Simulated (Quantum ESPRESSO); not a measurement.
## TiSe2: parallel and opposed starts

Does TiSe2 prefer parallel or opposed moments?

Main program and level: Quantum ESPRESSO 7.5; PBEsol with U = 3 eV on Ti d (ortho-atomic projectors); plane waves with GBRV 1.5 PBEsol potentials, no spin-orbit coupling.

Most raw output is cut from this account.

## Step 1: The starting structure

Symmetry: P-3m1, No. 164, trigonal system. Conventional cell: a = 3.536 Å, b = 3.536 Å, c = 6.004 Å, α = 90.00°, β = 90.00°, γ = 120.00°. Nearest to Ti lie 6 Se at 2.55 Å. Nearest to Se lie 3 Ti at 2.55 Å. Farther neighbours and most contacts between anions are not listed.

The cell comes from the Crystallography Open Database.

## Step 2: Run 1, typed as ferro +

The signs are those of the starting moments on the seeded atoms, the atoms that are given a moment.

The input, pw.in:

```
&CONTROL
  calculation = 'scf'
  prefix = 'pwscf'
  outdir = './tmp'
  pseudo_dir = './pseudo'
  disk_io = 'nowf'
/
&SYSTEM
  ibrav = 0
  nat = 3
  ntyp = 2
  ecutwfc = 40
  ecutrho = 280
  nbnd = 20
  occupations = 'smearing'
  smearing = 'fd'
  degauss = 0.00367493
  nspin = 2
  starting_magnetization(1) = 0.0833
  starting_magnetization(2) = 0
/
&ELECTRONS
  conv_thr = 6d-09
  electron_maxstep = 150
  mixing_beta = 0.3
/
ATOMIC_SPECIES
Ti     47.8670 ti_pbesol_v1.4.uspp.F.UPF
Se     78.9710 se_pbesol_v1.uspp.F.UPF
CELL_PARAMETERS angstrom
   3.5360000000    0.0000000000    0.0000000000
  -1.7680000000    3.0622658278    0.0000000000
   0.0000000000    0.0000000000    6.0040000000
ATOMIC_POSITIONS crystal
Ti      0.0000000000    0.0000000000    0.0000000000
Se      0.3333333333    0.6666666667    0.2552000000
Se      0.6666666667    0.3333333333    0.7448000000
K_POINTS automatic
6 6 6 0 0 0
HUBBARD {ortho-atomic}
U Ti-3d 3.0000
```

On the command line:

```sh
> OMP_NUM_THREADS=1 mpirun -n 4 pw.x -nk 4 -in pw.in > pw.out
```

The job ended after 24 s (4 MPI ranks of Arm Neoverse V1, shared host; peak memory 0.42 GiB).

Spin moment in the atom's sphere by atom:

| atom | spin moment in the atom's sphere (μB) |
| --- | --- |
| Ti1 | 0.0008 |
| Se2 | -0.0002 |
| Se3 | -0.0002 |

Read from the output:

| Item | Value |
| --- | --- |
| smearing term TS | 0.009417 eV |
| magnetization | 0 μB |
| absolute magnetization | 0 μB |
| final state | non-magnetic |

## Step 3: Run 2 (antiferro q=(0,1/2,1/2) +−)

This order needs a doubled cell of 6 atoms. The wavevector q is in fractions of the reciprocal vectors of the crystal's primitive cell, as the cells of these inputs are built from it; moments change sign between cells as cos(2π q·R).

The input, pw.in:

```
&CONTROL
  calculation = 'scf'
  prefix = 'pwscf'
  outdir = './tmp'
  pseudo_dir = './pseudo'
  disk_io = 'nowf'
/
&SYSTEM
  ibrav = 0
  nat = 6
  ntyp = 3
  ecutwfc = 40
  ecutrho = 280
  nbnd = 34
  occupations = 'smearing'
  smearing = 'fd'
  degauss = 0.00367493
  nspin = 2
  starting_magnetization(1) = 0.0833
  starting_magnetization(2) = -0.0833
  starting_magnetization(3) = 0
/
&ELECTRONS
  conv_thr = 1.2d-08
  electron_maxstep = 150
  mixing_beta = 0.3
/
ATOMIC_SPECIES
Ti1    47.8670 ti_pbesol_v1.4.uspp.F.UPF
Ti2    47.8670 ti_pbesol_v1.4.uspp.F.UPF
Se     78.9710 se_pbesol_v1.uspp.F.UPF
CELL_PARAMETERS angstrom
   3.5360000000    0.0000000000    0.0000000000
  -3.5360000000    6.1245316556    0.0000000000
  -1.7680000000    3.0622658278    6.0040000000
ATOMIC_POSITIONS crystal
Ti1     0.0000000000    0.0000000000    0.0000000000
Ti2     0.0000000000    0.5000000000    0.0000000000
Se      0.3333333333    0.2057333334    0.2552000000
Se      0.3333333333    0.7057333334    0.2552000000
Se      0.6666666667    0.7942666666    0.7448000000
Se      0.6666666667    0.2942666666    0.7448000000
K_POINTS automatic
6 3 6 0 0 0
HUBBARD {ortho-atomic}
U Ti1-3d 3.0000
U Ti2-3d 3.0000
```

The job ended after 1.9 min (4 MPI ranks; peak memory 0.66 GiB; 7.7 min of CPU time).

Spin moment in the atom's sphere by atom:

| atom | spin moment in the atom's sphere (μB) |
| --- | --- |
| Ti1 | -0.0001 |
| Ti2 | 0.0000 |
| Se3 | 0.0000 |
| Se4 | 0.0000 |
| Se5 | 0.0000 |
| Se6 | 0.0000 |

This step gave:

| Item | Value |
| --- | --- |
| smearing term TS | 0.01883 eV |
| magnetization | 0 μB |
| absolute magnetization | 0 μB |
| final state | non-magnetic |

## Step 4: Start 3: antiferro q=(0,0,1/2) +−

The cell is doubled to 6 atoms to hold this order.

Changes to pw.in since step 3:

```diff
@@ -33,13 +33,13 @@
    3.5360000000    0.0000000000    0.0000000000
-  -3.5360000000    6.1245316556    0.0000000000
-  -1.7680000000    3.0622658278    6.0040000000
+  -1.7680000000    3.0622658278    0.0000000000
+   0.0000000000    0.0000000000   12.0080000000
 ATOMIC_POSITIONS crystal
 Ti1     0.0000000000    0.0000000000    0.0000000000
-Ti2     0.0000000000    0.5000000000    0.0000000000
-Se      0.3333333333    0.2057333334    0.2552000000
-Se      0.3333333333    0.7057333334    0.2552000000
-Se      0.6666666667    0.7942666666    0.7448000000
-Se      0.6666666667    0.2942666666    0.7448000000
+Ti2     0.0000000000    0.0000000000    0.5000000000
+Se      0.3333333333    0.6666666667    0.1276000000
+Se      0.3333333333    0.6666666667    0.6276000000
+Se      0.6666666667    0.3333333333    0.3724000000
+Se      0.6666666667    0.3333333333    0.8724000000
 K_POINTS automatic
-6 3 6 0 0 0
+6 6 3 0 0 0
 HUBBARD {ortho-atomic}
```

Run time: 62 s. Hardware: 4 MPI ranks; peak memory 0.67 GiB; 4.1 min of CPU time.

Spin moment in the atom's sphere by atom:

| atom | spin moment in the atom's sphere (μB) |
| --- | --- |
| Ti1 | -0.0001 |
| Ti2 | 0.0000 |
| Se3 | 0.0001 |
| Se4 | -0.0001 |
| Se5 | -0.0001 |
| Se6 | 0.0001 |

Numbers from this step:

```yaml
smearing_term_ts: 0.01883 eV
magnetization: 0 μB
absolute_magnetization: 0 μB
final_state: non-magnetic
```

## Step 5: Ranking

An order is kept where moments of 0.15 μB or more survive with the typed signs; meshes match where a doubled cell samples the same k points as the first cell.

Orders:

| start | final state | typed order kept | energy over the lowest (meV a seeded atom) | largest site moment (μB) | net moment (μB a cell of the first run) | mesh matched | CPU time (s) |
| --- | --- | --- | --- | --- | --- | --- | --- |
| ferro + | non-magnetic | no | 8.00e-4 | 7.91e-4 | 6.64e-4 | yes | 95.67 |
| antiferro q=(0,1/2,1/2) +- | non-magnetic | no | 0 | 0 | 0 | yes | 459.4 |
| antiferro q=(0,0,1/2) +- | non-magnetic | no | 0.00121 | 0 | 0 | yes | 246.3 |

## Step 6: Occupations of the corrected shells in the lowest state

Occupations of the Hubbard shells:

| block | type | shell | spin | electrons | occupation numbers |
| --- | --- | --- | --- | --- | --- |
| 1 | Ti1 | 3d | up | 1.125 | 0.123 0.140 0.140 0.361 0.361 |
| 1 | Ti1 | 3d | down | 1.125 | 0.123 0.140 0.140 0.361 0.361 |
| 2 | Ti2 | 3d | up | 1.125 | 0.123 0.140 0.140 0.361 0.361 |
| 2 | Ti2 | 3d | down | 1.125 | 0.123 0.140 0.140 0.361 0.361 |

## Step 7: Summary of results

* lowest state found: non-magnetic (from ferro +, antiferro q=(0,1/2,1/2) +- and antiferro q=(0,0,1/2) +-)
* largest site moment: 0 μB

In words: The lowest state carries no moment, and no start kept one. This is the lowest of 3 collinear or spinless starts, no proof of the ground state.

[Logs and program files are shortened in this print: banners, set-up blocks, solver, clock and traceback lines can be left out without a mark of their own.]

[Logs are printed without paths, hosts, clocks, repeated set-up lines and the standing remarks that a program may print on its own settings, such as how far it seeks lower states.]

[Hosts, paths, dates, database ids (printed as entryN), source tags and the programs' standing remarks are cut or masked in the printed files.]

[Where a cell is said to come from a database of computed structures, the database is the Materials Project.]
